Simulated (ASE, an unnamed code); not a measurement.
# Ta2H10C4Cl8O3 (P2_1/c) (108 atoms): cheaper and dearer calculations compared

Aim: see how far forces, energy, pressure and gap of Ta2H10C4Cl8O3 (P2_1/c) (108 atoms) move when the settings change, and what each change costs. A setting counts as converged where the r.m.s. difference of forces stays under 1 % of the r.m.s. force.

Calculated with the unnamed code; Kohn-Sham DFT, PBE+D4, PAW (set soft_2), plane waves.

## (1) Set-up

The cell holds 108 atoms: 8 Ta, 40 H, 16 C, 32 Cl and 12 O. Cell: a = 6.639 Å, b = 26.008 Å, c = 10.653 Å, α = 90.0°, β = 114.3°, γ = 90.0°. It derives from Ta2H10C4Cl8O3 (P2_1/c), repeated 1×1×1. Ta2H10C4Cl8O3, space group P2_1/c, structure from the Crystallography Open Database, 1 x 1 x 1 conventional cells; every coordinate displaced by a Gaussian of 0.02 Å; bonds to H set to neutron lengths (C-H 1.089, N-H 1.015, O-H 0.983, B-H 1.19 Å) where the listed ones are shorter.

Limits known from the start: The levels lack spin–orbit coupling, which is large for the heavy elements here.

## (2) Plane-wave single point

The first run fixes the reference, at a cutoff of 420 eV.

input.yaml

```yaml
crystal:
  lattice:
    - [6.6388, 0.0, 0.0]
    - [0.0, 26.0083, 0.0]
    - [-4.37581, 0.0, 9.71248]
  atoms:
    - { symbol: Ta, position: [0.43709, 0.89376, 0.16416] }
    - { symbol: Ta, position: [0.55868, 0.39254, 0.33627] }
    - { symbol: Ta, position: [0.55783, 0.10893, 0.83387] }
    - { symbol: Ta, position: [0.4419, 0.60681, 0.66759] }
    - { symbol: Ta, position: [0.52219, 0.85826, 0.52847] }
    - { symbol: Ta, position: [0.47847, 0.35779, 0.97077] }
    - { symbol: Ta, position: [0.48259, 0.14084, 0.46935] }
    - { symbol: Ta, position: [0.51413, 0.64248, 0.02786] }
    - { symbol: H, position: [0.65838, 0.99329, 0.59699] }
    - { symbol: H, position: [0.34195, 0.49221, 0.90402] }
    - { symbol: H, position: [0.34127, 0.0074, 0.40069] }
    - { symbol: H, position: [0.65712, 0.50653, 0.09884] }
    - { symbol: H, position: [0.75732, 0.96034, 0.48964] }
    - { symbol: H, position: [0.24144, 0.46019, 0.01232] }
    - { symbol: H, position: [0.23865, 0.04041, 0.50981] }
    - { symbol: H, position: [0.75772, 0.5406, 0.98802] }
    - { symbol: H, position: [0.94862, 0.97659, 0.656] }
    - { symbol: H, position: [0.05881, 0.47931, 0.84819] }
    - { symbol: H, position: [0.05419, 0.02026, 0.34782] }
    - { symbol: H, position: [0.94362, 0.52175, 0.15549] }
    - { symbol: H, position: [0.64942, 0.94287, 0.80197] }
    - { symbol: H, position: [0.36107, 0.44214, 0.69941] }
    - { symbol: H, position: [0.35485, 0.05861, 0.19798] }
    - { symbol: H, position: [0.63777, 0.55819, 0.30109] }
    - { symbol: H, position: [0.93442, 0.94268, 0.85567] }
    - { symbol: H, position: [0.07345, 0.44251, 0.64936] }
    - { symbol: H, position: [0.07278, 0.05859, 0.14893] }
    - { symbol: H, position: [0.93366, 0.55906, 0.35195] }
    - { symbol: H, position: [0.93211, 0.84847, 0.85201] }
    - { symbol: H, position: [0.05807, 0.3486, 0.64585] }
    - { symbol: H, position: [0.06463, 0.15173, 0.14682] }
    - { symbol: H, position: [0.93238, 0.65288, 0.35066] }
    - { symbol: H, position: [0.78989, 0.86899, 0.95005] }
    - { symbol: H, position: [0.2105, 0.36725, 0.55081] }
    - { symbol: H, position: [0.2192, 0.13186, 0.05146] }
    - { symbol: H, position: [0.7807, 0.6316, 0.44764] }
    - { symbol: H, position: [0.67598, 0.76531, 0.78897] }
    - { symbol: H, position: [0.32681, 0.26574, 0.7112] }
    - { symbol: H, position: [0.31836, 0.23685, 0.20618] }
    - { symbol: H, position: [0.67809, 0.73572, 0.29022] }
    - { symbol: H, position: [0.39574, 0.77949, 0.74688] }
    - { symbol: H, position: [0.60494, 0.27779, 0.75593] }
    - { symbol: H, position: [0.61073, 0.22193, 0.25687] }
    - { symbol: H, position: [0.39356, 0.72256, 0.24557] }
    - { symbol: H, position: [0.59428, 0.79528, 0.91034] }
    - { symbol: H, position: [0.41528, 0.29558, 0.59063] }
    - { symbol: H, position: [0.40586, 0.20504, 0.09558] }
    - { symbol: H, position: [0.58893, 0.70519, 0.40934] }
    - { symbol: C, position: [0.77929, 0.96688, 0.59371] }
    - { symbol: C, position: [0.22156, 0.46479, 0.90586] }
    - { symbol: C, position: [0.22436, 0.03441, 0.40942] }
    - { symbol: C, position: [0.77541, 0.53531, 0.09196] }
    - { symbol: C, position: [0.77264, 0.92013, 0.79381] }
    - { symbol: C, position: [0.22793, 0.41918, 0.70936] }
    - { symbol: C, position: [0.21955, 0.08066, 0.20713] }
    - { symbol: C, position: [0.77528, 0.57951, 0.29564] }
    - { symbol: C, position: [0.78698, 0.86704, 0.84715] }
    - { symbol: C, position: [0.21254, 0.36735, 0.65326] }
    - { symbol: C, position: [0.21013, 0.13224, 0.15432] }
    - { symbol: C, position: [0.79015, 0.63195, 0.3485] }
    - { symbol: C, position: [0.5618, 0.79259, 0.80123] }
    - { symbol: C, position: [0.43949, 0.29054, 0.69823] }
    - { symbol: C, position: [0.44324, 0.20803, 0.20089] }
    - { symbol: C, position: [0.56407, 0.70818, 0.29953] }
    - { symbol: Cl, position: [0.64949, 0.96551, 0.22581] }
    - { symbol: Cl, position: [0.35336, 0.46627, 0.27629] }
    - { symbol: Cl, position: [0.35051, 0.03108, 0.77662] }
    - { symbol: Cl, position: [0.65459, 0.53069, 0.7264] }
    - { symbol: Cl, position: [0.35704, 0.90161, 0.93374] }
    - { symbol: Cl, position: [0.63735, 0.40333, 0.56683] }
    - { symbol: Cl, position: [0.64656, 0.09706, 0.066] }
    - { symbol: Cl, position: [0.35636, 0.59726, 0.43113] }
    - { symbol: Cl, position: [0.12358, 0.94039, 0.14572] }
    - { symbol: Cl, position: [0.87554, 0.44011, 0.35922] }
    - { symbol: Cl, position: [0.87377, 0.05927, 0.85651] }
    - { symbol: Cl, position: [0.12955, 0.5603, 0.64688] }
    - { symbol: Cl, position: [0.22577, 0.81611, 0.12561] }
    - { symbol: Cl, position: [0.78229, 0.31844, 0.38007] }
    [... 24 atom lines left out ...]
    - { symbol: O, position: [0.2459, 0.08452, 0.34824] }
    - { symbol: O, position: [0.75023, 0.58391, 0.15285] }
    - { symbol: O, position: [0.58469, 0.84196, 0.74972] }
    - { symbol: O, position: [0.41418, 0.34202, 0.75205] }
    - { symbol: O, position: [0.41029, 0.15894, 0.25363] }
    - { symbol: O, position: [0.59191, 0.65903, 0.25298] }
kpoints:
  mp_grid: { grid: [2, 1, 2] }
hamiltonian:
  xc: pbe
  dispersion: d4
scf:
  occupations: { method: gaussian, width: 0.05 }
output:
  forces: true
  stress: true
  populations: true
  dos:
    method: { smearing: { sigma: 0.1 } }
    de: 0.1
    projected: { site_lists: { C: [C], Cl: [Cl], H: [H], O: [O], Ta: [Ta] } }
  eigenvalues: true
  write_density: true
  write_potential: true
  volumetric_format: npy
```

Launch:

```bash
> dft run input.yaml --threads 4 --pin off --max-ram 8192MiB --backend cpu --events-out ev --progress --plain --runs-dir out
```

Numbers of over 12 decimals in the logs are rounded to 6 here.

Output:

```text
Engine: dft, x86_64-unknown-linux-gnu
Pseudopotentials: kind: paw
Pseudopotential: Ta, paw, valence charge 13, recommended cutoff 420 eV (normal), Ta.paw
Pseudopotential: H, paw, valence charge 1, recommended cutoff 420 eV (normal), H.paw
Pseudopotential: C, paw, valence charge 4, recommended cutoff 420 eV (normal), C.paw
Pseudopotential: Cl, paw, valence charge 7, recommended cutoff 420 eV (normal), Cl.paw
Pseudopotential: O, paw, valence charge 6, recommended cutoff 420 eV (normal), O.paw
[... 5 lines on functional and potentials left out ...]
Crystal: 108 atoms, lattice volume = 1676.995 Å³
Basis set: ecut = 420 eV, 32745 PW (Γ), exchange–correlation on 90×360×144 points (8 copies of the dense FFT grid, shifted against one another)
Bands: 360, of which v1, the nominal top of the filled ones, is band 252 counted from 1 (251 counted from 0)
Symmetry: 1 space group operations
Space group: P1 (ITA 1), of the structure as read, at distance tolerance 1.2e-4 Å
k-points: 4
[... 11 lines on functional and potentials left out ...]
Initial density: superposition of atomic densities (neutral atoms: chi_scale 0, normalization atom), corrected by the library's trained network
Initial wavefunctions: pseudopotential atomic-orbital guess
Functional: x = pbe(κ = 0.804, μ = 0.219515), c = pbe(β = 0.066725)
SCF iter   1: F=—  HF=-125531.745778 eV  |F-HF|=—  |Δ(HF+E_count)|=         —  Δρ=3.43e-3  dr2=2.97e-1  ethr=1.77e-3  ⟨swp⟩=6.0  Hψ=6160  notcnv=0  defer=71
preconditioner: auto → Resta (q_TF=auto, 2.233 Å⁻¹)  ε∞=3.3  [insulator: Δε(μ)=2.794 eV  Ē_g=12.439 eV  σ=0.050 eV  W_gap=1.00  n_scr=324 (ndim 8)  ℏωp=18.7 eV  f_vac=0.130  D(μ)=0.00/eV (n_scr^D=0)  ε∞_Penn≈3.3]
SCF iter   2: F=—  HF=-125531.675013 eV  |F-HF|=—  |Δ(HF+E_count)|=   7.08e-2  Δρ=1.88e-3  dr2=7.79e-2  ethr=5.89e-5  ⟨swp⟩=3.0  Hψ=2732  notcnv=0  defer=333
SCF iter   3: F=—  HF=-125531.664514 eV  |F-HF|=—  |Δ(HF+E_count)|=   1.05e-2  Δρ=1.21e-3  dr2=4.20e-2  ethr=1.54e-5  ⟨swp⟩=2.0  Hψ=1916  notcnv=0  defer=333
SCF iter   4: F=—  HF=-125531.657777 eV  |F-HF|=—  |Δ(HF+E_count)|=   6.74e-3  Δρ=4.38e-4  dr2=4.03e-3  ethr=8.33e-6  ⟨swp⟩=2.0  Hψ=1895  notcnv=0  defer=333
SCF iter   5: F=—  HF=-125531.657697 eV  |F-HF|=—  |Δ(HF+E_count)|=   8.04e-5  Δρ=2.58e-4  dr2=1.49e-3  ethr=7.99e-7  ⟨swp⟩=2.0  Hψ=1900  notcnv=0  defer=333
SCF iter   6: F=—  HF=-125531.657596 eV  |F-HF|=—  |Δ(HF+E_count)|=   1.00e-4  Δρ=7.51e-5  dr2=9.64e-5  ethr=2.95e-7  ⟨swp⟩=2.0  Hψ=1900  notcnv=0  defer=333
SCF iter   7: F=—  HF=-125531.657699 eV  |F-HF|=—  |Δ(HF+E_count)|=   1.03e-4  Δρ=2.55e-5  dr2=1.68e-5  ethr=1.91e-8  ⟨swp⟩=2.0  Hψ=1916  notcnv=0  defer=333
SCF iter   8: F=—  HF=-125531.657705 eV  |F-HF|=—  |Δ(HF+E_count)|=   6.04e-6  Δρ=1.15e-5  dr2=2.84e-6  ethr=3.34e-9  ⟨swp⟩=2.0  Hψ=1916  notcnv=0  defer=333
SCF iter   9: F=—  HF=-125531.657706 eV  |F-HF|=—  |Δ(HF+E_count)|=   1.02e-6  Δρ=6.49e-6  dr2=7.71e-7  ethr=5.64e-10  ⟨swp⟩=2.0  Hψ=1898  notcnv=0  defer=333
SCF iter  10: F=—  HF=-125531.657707 eV  |F-HF|=—  |Δ(HF+E_count)|=   2.39e-7  Δρ=2.93e-6  dr2=1.76e-7  ethr=1.53e-10  ⟨swp⟩=2.5  Hψ=1970  notcnv=0  defer=341
SCF iter  11: F=-125531.657707 eV  HF=-125531.657707 eV  |F-HF|=1.23e-8  |Δ(HF+E_count)|=   3.95e-8  Δρ=7.58e-7  dr2=1.48e-8  ethr=1.98e-11  ⟨swp⟩=19.0  Hψ=11936  notcnv=0
SCF 1 converged in 11 iterations: F = -125531.657707 eV  dr2 = 1.48e-8
  greatest PAW one-centre occupation: 0.999 electrons in one spin orbital (limit 2), on the Ta atom at site 7 (counted from 0), in its partial waves of l = 0
SCF converged after 11 iterations
Free energy (F): -125531.657707 eV
Harris-Foulkes:  -125531.657707 eV  (|F-HF|=1.23e-8)
Internal energy: -125531.657707 eV  (E = F + TS)
E sigma→0 (E₀):  -125531.657707 eV
Fermi energy:    2.757950 eV
--- Per-component energies (eV) ---
  E_band       = -4617.494042
  E_kinetic    = 12175.227389
  E_local      = -37054.024063  (includes V_loc(G=0)·N_el)
  E_nonlocal   = 2107.768199
  E_hartree    = 13789.378577
  E_xc         = -7172.666716
  E_vxc        = -8058.110577  (∫ρ·V_xc dr)
  E_paw        = -91778.504839  (= ΣΔE_a)
  E_vpaw       = -1367.093388  (= ΣTr[D̂ρ^β])
  E_aug_tail   = -0.021468  (compensation charges beyond the density's cutoff)
  E_ewald      = -17588.092592
  E_disp       = -10.722195  (pairwise vdW)
  E_smearing   = -0.000000  (= −TS)
  E_closure    = -0.000000  (closes the sum)
  Σ components = -125531.657707   (vs F -125531.657707, Δ=0.00e0)
--- Forces (eV/Å), atoms counted from 1 ---
  atom   1  Ta    -0.45583117    -1.65261143     0.12024151
  atom   2  Ta     1.08444995    -0.30387800    -0.02666950
  atom   3  Ta     0.43733500    -0.85461927    -0.23671375
  atom   4  Ta     0.25231497     0.32691340    -0.37059442
  atom   5  Ta    -1.28724833    -0.27403458    -0.04842444
  atom   6  Ta     1.13992667    -0.42538325    -0.09044191
  atom   7  Ta     0.17012776     1.08485168     0.20295069
  atom   8  Ta    -0.50201620     0.66454547     1.47771992
  atom   9  H     -0.58347398     0.55964616     0.32555558
  atom  10  H      0.61887784     0.13490714    -0.24143765
  atom  11  H      0.44096632    -0.20885560     0.06602596
  atom  12  H      0.22168180     0.37857591    -0.08014630
  atom  13  H      0.13656430    -0.38882448    -0.67670840
  atom  14  H      0.14916633    -0.48029600    -0.01819376
[...]
atom 107  O     -0.17660708    -0.13824504    -0.89888176
  atom 108  O      0.18457021    -0.90617607    -0.54805069
  max |Σ_I F_I| component: 1.04e-5 eV/Å
--- Stress (GPa, compression-positive) ---
        1.617078      -0.089055      -0.245083
       -0.089055       1.838507       0.079955
       -0.245083       0.079955       2.280122
  P = ⅓ Tr σ = 1.9119 GPa (19.119 kbar)
--- Band table (eV) ---
  k-point 0: bands = ["-66.8151", "-66.7956", "-66.7768", "-66.6582", [... 344 levels ...], "11.1459", "11.1769", "11.2361", "11.2656", "11.3083", "11.3277", "11.3399", "11.3604", "11.3870", "11.4032", "11.4535", "11.5140"]
[...]
--- Löwdin populations: 108 sites ---
  site symbol       q [e]
     0     Ta     11.7268
     1     Ta     11.7374
     2     Ta     11.7172
[...]
107      O      6.3076
  spilling = 0.007363 (of n_electrons = 504.000000)
```

It took 56 s on 4 threads of Intel Xeon 6975P-C (Granite Rapids), shared host; peak memory 6 GiB; 3.6 min of CPU time.

The column dr2 measures how far the density is from self-consistency, as an energy; F and HF (Harris–Foulkes) agree once it is small.

The program notes that it cut back its work space to fit the memory limit.

Read from the output:

```yaml
free_energy: -125531.6577 eV
free_energy_per_atom: -1162.3302 eV/atom
scf_cycles: 11
pressure: 1.912 GPa
r_m_s_force_component: 0.6581 eV/Å
longest_force: 3.525 eV/Å
fermi_energy: 2.758 eV
spacing_of_highest_filled_and_lowest_empty_level: 2.724 eV
spilling_of_the_projection: 0.007363
```

The r.m.s. force component of 0.66 eV/Å and the pressure of 1.9 GPa set the scale for the differences below.

## (3) Γ point alone

Dropping to Γ tests how far the cell itself samples the zone.

Edit input.yaml of step 2 so:

```diff
@@ -8,3 +8,3 @@
 kpoints:
-  mp_grid: { grid: [2, 1, 2] }
+  mp_grid: { grid: [1, 1, 1] }
 hamiltonian:
@@ -23,4 +23 @@
   eigenvalues: true
-  write_density: true
-  write_potential: true
-  volumetric_format: npy
```

Output:

```text
[...]
Crystal: 108 atoms, lattice volume = 1676.995 Å³
Basis set: ecut = 420 eV, 32745 PW (Γ), exchange–correlation on 90×360×144 points (8 copies of the dense FFT grid, shifted against one another)
Bands: 360, of which v1, the nominal top of the filled ones, is band 252 counted from 1 (251 counted from 0)
Symmetry: 1 space group operations
[...]
k-points: 1
[...]
SCF iter   1: F=—  HF=-125530.514245 eV  |F-HF|=—  |Δ(HF+E_count)|=         —  Δρ=3.90e-3  dr2=3.57e-1  ethr=1.77e-3  ⟨swp⟩=6.0  Hψ=1540  notcnv=0  defer=15
[...]
SCF iter  11: F=-125530.415083 eV  HF=-125530.415083 eV  |F-HF|=1.20e-8  |Δ(HF+E_count)|=   2.85e-8  Δρ=7.41e-7  dr2=1.42e-8  ethr=1.98e-11  ⟨swp⟩=14.0  Hψ=2172  notcnv=0
SCF 1 converged in 11 iterations: F = -125530.415083 eV  dr2 = 1.42e-8
[...]
SCF converged after 11 iterations
Free energy (F): -125530.415083 eV
[...]
Internal energy: -125530.415083 eV  (E = F + TS)
E sigma→0 (E₀):  -125530.415083 eV
Fermi energy:    2.770210 eV
[...]
--- Forces (eV/Å), atoms counted from 1 ---
  atom   1  Ta    -0.48422211    -1.54461398     0.07420061
  atom   2  Ta     1.09843376    -0.23874341     0.03187642
  atom   3  Ta     0.47249752    -0.88486877    -0.16676273
  atom   4  Ta     0.21287063     0.26635523    -0.42995890
  atom   5  Ta    -1.40654016    -0.32580223    -0.14166105
  atom   6  Ta     1.26332829    -0.48108329     0.00526260
  atom   7  Ta     0.29714879     1.13656716     0.29616884
  atom   8  Ta    -0.63986749     0.71441914     1.38222318
  atom   9  H     -0.57256724     0.55784015     0.33032826
  atom  10  H      0.60738627     0.13303332    -0.24498525
  atom  11  H      0.43304798    -0.20794166     0.06237075
  atom  12  H      0.23212995     0.37897902    -0.07605994
  atom  13  H      0.13963676    -0.39496353    -0.69796085
  atom  14  H      0.14379419    -0.48574994     0.00451896
[...]
atom 107  O     -0.19310095    -0.13642442    -0.90947730
  atom 108  O      0.20731108    -0.90706723    -0.53545352
  max |Σ_I F_I| component: 9.62e-6 eV/Å
--- Stress (GPa, compression-positive) ---
        2.108503      -0.086679      -0.336248
       -0.086679       1.849170       0.082319
       -0.336248       0.082319       2.421446
  P = ⅓ Tr σ = 2.1264 GPa (21.264 kbar)
--- Band table (eV) ---
[...]
--- Löwdin populations: 108 sites ---
  site symbol       q [e]
     0     Ta     11.7227
     1     Ta     11.7327
     2     Ta     11.7134
[...]
107      O      6.3062
  spilling = 0.007341 (of n_electrons = 504.000000)
```

It took 13 s on 4 threads; peak memory 2.1 GiB.

Forces differ from the reference by 56 meV/Å r.m.s., 8.5 % of their size, far over a tolerance of 1 %; the energy by +12 meV/atom, the pressure by +0.21 GPa and the gap by -0.031 eV. The setting is coarser than the default on purpose.

## (4) Support functions medium

With localised support functions most steps grow linearly with size, though the diagonalisation grows faster unless the density matrix is cut; this run measures error and cost at this size. The level medium gives here a grid of 48×144×60 points and a radius of 3.72 Å. Besides, the program derives a nominal cutoff of 464 eV for this run, against the reference's 420.

This step: Kohn-Sham DFT, PBE+D4, PAW (set soft_2), localised support functions (medium) (unnamed code).

input.yaml, the sections that differ from step 3:

```yaml
kpoints:
  mp_grid: { grid: [2, 1, 2] }
scf:
  occupations: { method: gaussian, width: 0.05 }
  eigensolver: { kind: { support_functions: { accuracy: medium } } }
  max_iter: 150
output:
  forces: true
  stress: true
# crystal, hamiltonian: as in step 3
```

Output:

```text
Warning: scf.eigensolver.kind.support_functions: disabling space-group detection — the functions' gradient is summed over unrotated k-points, so no spatial operation reduces the k-mesh or symmetrises the density; time reversal is kept, so that k and −k are solved as one point where they differ and the mesh holds both, and exact exchange and, on two spinor components, a DFT+U term hold to it where the run has them: [...]
Warning: basis.ecutwfc = 464 eV, auto-derived: no grid that the accuracy of the support functions lays serves the files at the lower one that their records recommend; a deck with other species or settings can derive another value
settings of this run that can trade accuracy for cost: scf.eigensolver.kind.support_functions [...]
[...]
Crystal: 108 atoms, lattice volume = 1676.995 Å³
Basis set: ecut = 464 eV, 38125 PW (Γ), exchange–correlation on 120×384×150 points (8 copies of the dense FFT grid, shifted against one another)
Bands: 303, of which v1, the nominal top of the filled ones, is band 252 counted from 1 (251 counted from 0)
Symmetry: 1 space group operations
k-points: 4
[...]
Eigensolver: Support functions (medium, 48×144×60 points, laid for a spacing of at most 0.183426 Å, radius 3.720223 Å, up to 3.776299 Å in less dense regions, 5 species' potentials softened for the grid, 4 wholly corrected for its errors in the mean over positions, 5 with the egg-box correction, energy correction by stochastic trace)
[...]
SCF iter   1: F=—  HF=-125546.761614 eV  |F-HF|=—  |Δ(HF+E_count)|=         —  Δρ=8.64e-2  dr2=1.64e2  ethr=1.00e-1
[...]
SCF iter  13: F=—  HF=-125531.911472 eV  |F-HF|=—  |Δ(HF+E_count)|=   2.43e-3  Δρ=9.07e-6  dr2=2.59e-6  ethr=1.51e-9  κ⁻¹=3.9e-6(r=7)
SCF iter  14: F=-125531.913491 eV  HF=-125531.913492 eV  |F-HF|=4.05e-7  |Δ(HF+E_count)|=   2.02e-3  Δρ=3.02e-6  dr2=7.33e-7  ethr=5.14e-10
SCF 1 converged in 14 iterations: F = -125531.950498 eV  dr2 = 7.33e-7
[...]
SCF converged after 14 iterations
Stability not checked: this state was not tested for a lower state beside it, because the mixer in use, unlike msr1, does not test its closes by its own steps (another_mixer; see scf.mixing.algorithm and scf.lower_state_search)
Free energy (F): -125531.950498 eV
[...]
Internal energy: -125531.950498 eV  (E = F + TS)
E sigma→0 (E₀):  -125531.950498 eV
Fermi energy:    2.758175 eV
[...]
Σ components = -125531.950498   (vs F -125531.950498, Δ=0.00e0)
--- Forces (eV/Å), atoms counted from 1 ---
  atom   1  Ta    -0.45625704    -1.64869955     0.11947697
  atom   2  Ta     1.08443038    -0.30014649    -0.02566921
  atom   3  Ta     0.43800868    -0.85746521    -0.23608300
  atom   4  Ta     0.25176010     0.32373234    -0.37081928
[...]
atom 108  O      0.18444875    -0.90458655    -0.54777314
  max |Σ_I F_I| component: 3.86e-3 eV/Å
--- Stress (GPa, compression-positive) ---
        1.601751      -0.089021      -0.243957
       -0.089020       1.840623       0.079801
       -0.243959       0.079802       2.267772
  P = ⅓ Tr σ = 1.9034 GPa (19.034 kbar)
--- Band table (eV) ---
[...]
guard bands above this table: 44 of the run's 303 bands (output.publish_guard_bands: true publishes all)
[...]
```

It took 2 min on 4 threads; peak memory 3.6 GiB; 7.5 min of CPU time.

The program notes that the band table was not solved further than the SCF left it and it switched symmetry off.

Keys that differ from the reference: support_functions.accuracy = "medium" and scf.max_iter = 150.

Forces differ from the reference by 4.6 meV/Å r.m.s., 0.70 % of their size, within a tolerance of 1 %; the energy by -2.7 meV/atom. It took 2 min and 14 cycles; the reference's time can't be set against it, since the two runs asked for unlike analyses.

(Part 1 of 3 ends here.)

[Logs are printed without paths, hosts, clocks, repeated set-up lines and the standing remarks that a program may print on its own settings, such as how far it seeks lower states.]

[Hosts, paths, dates, database ids (printed as entryN), source tags and the programs' standing remarks are cut or masked in the printed files.]
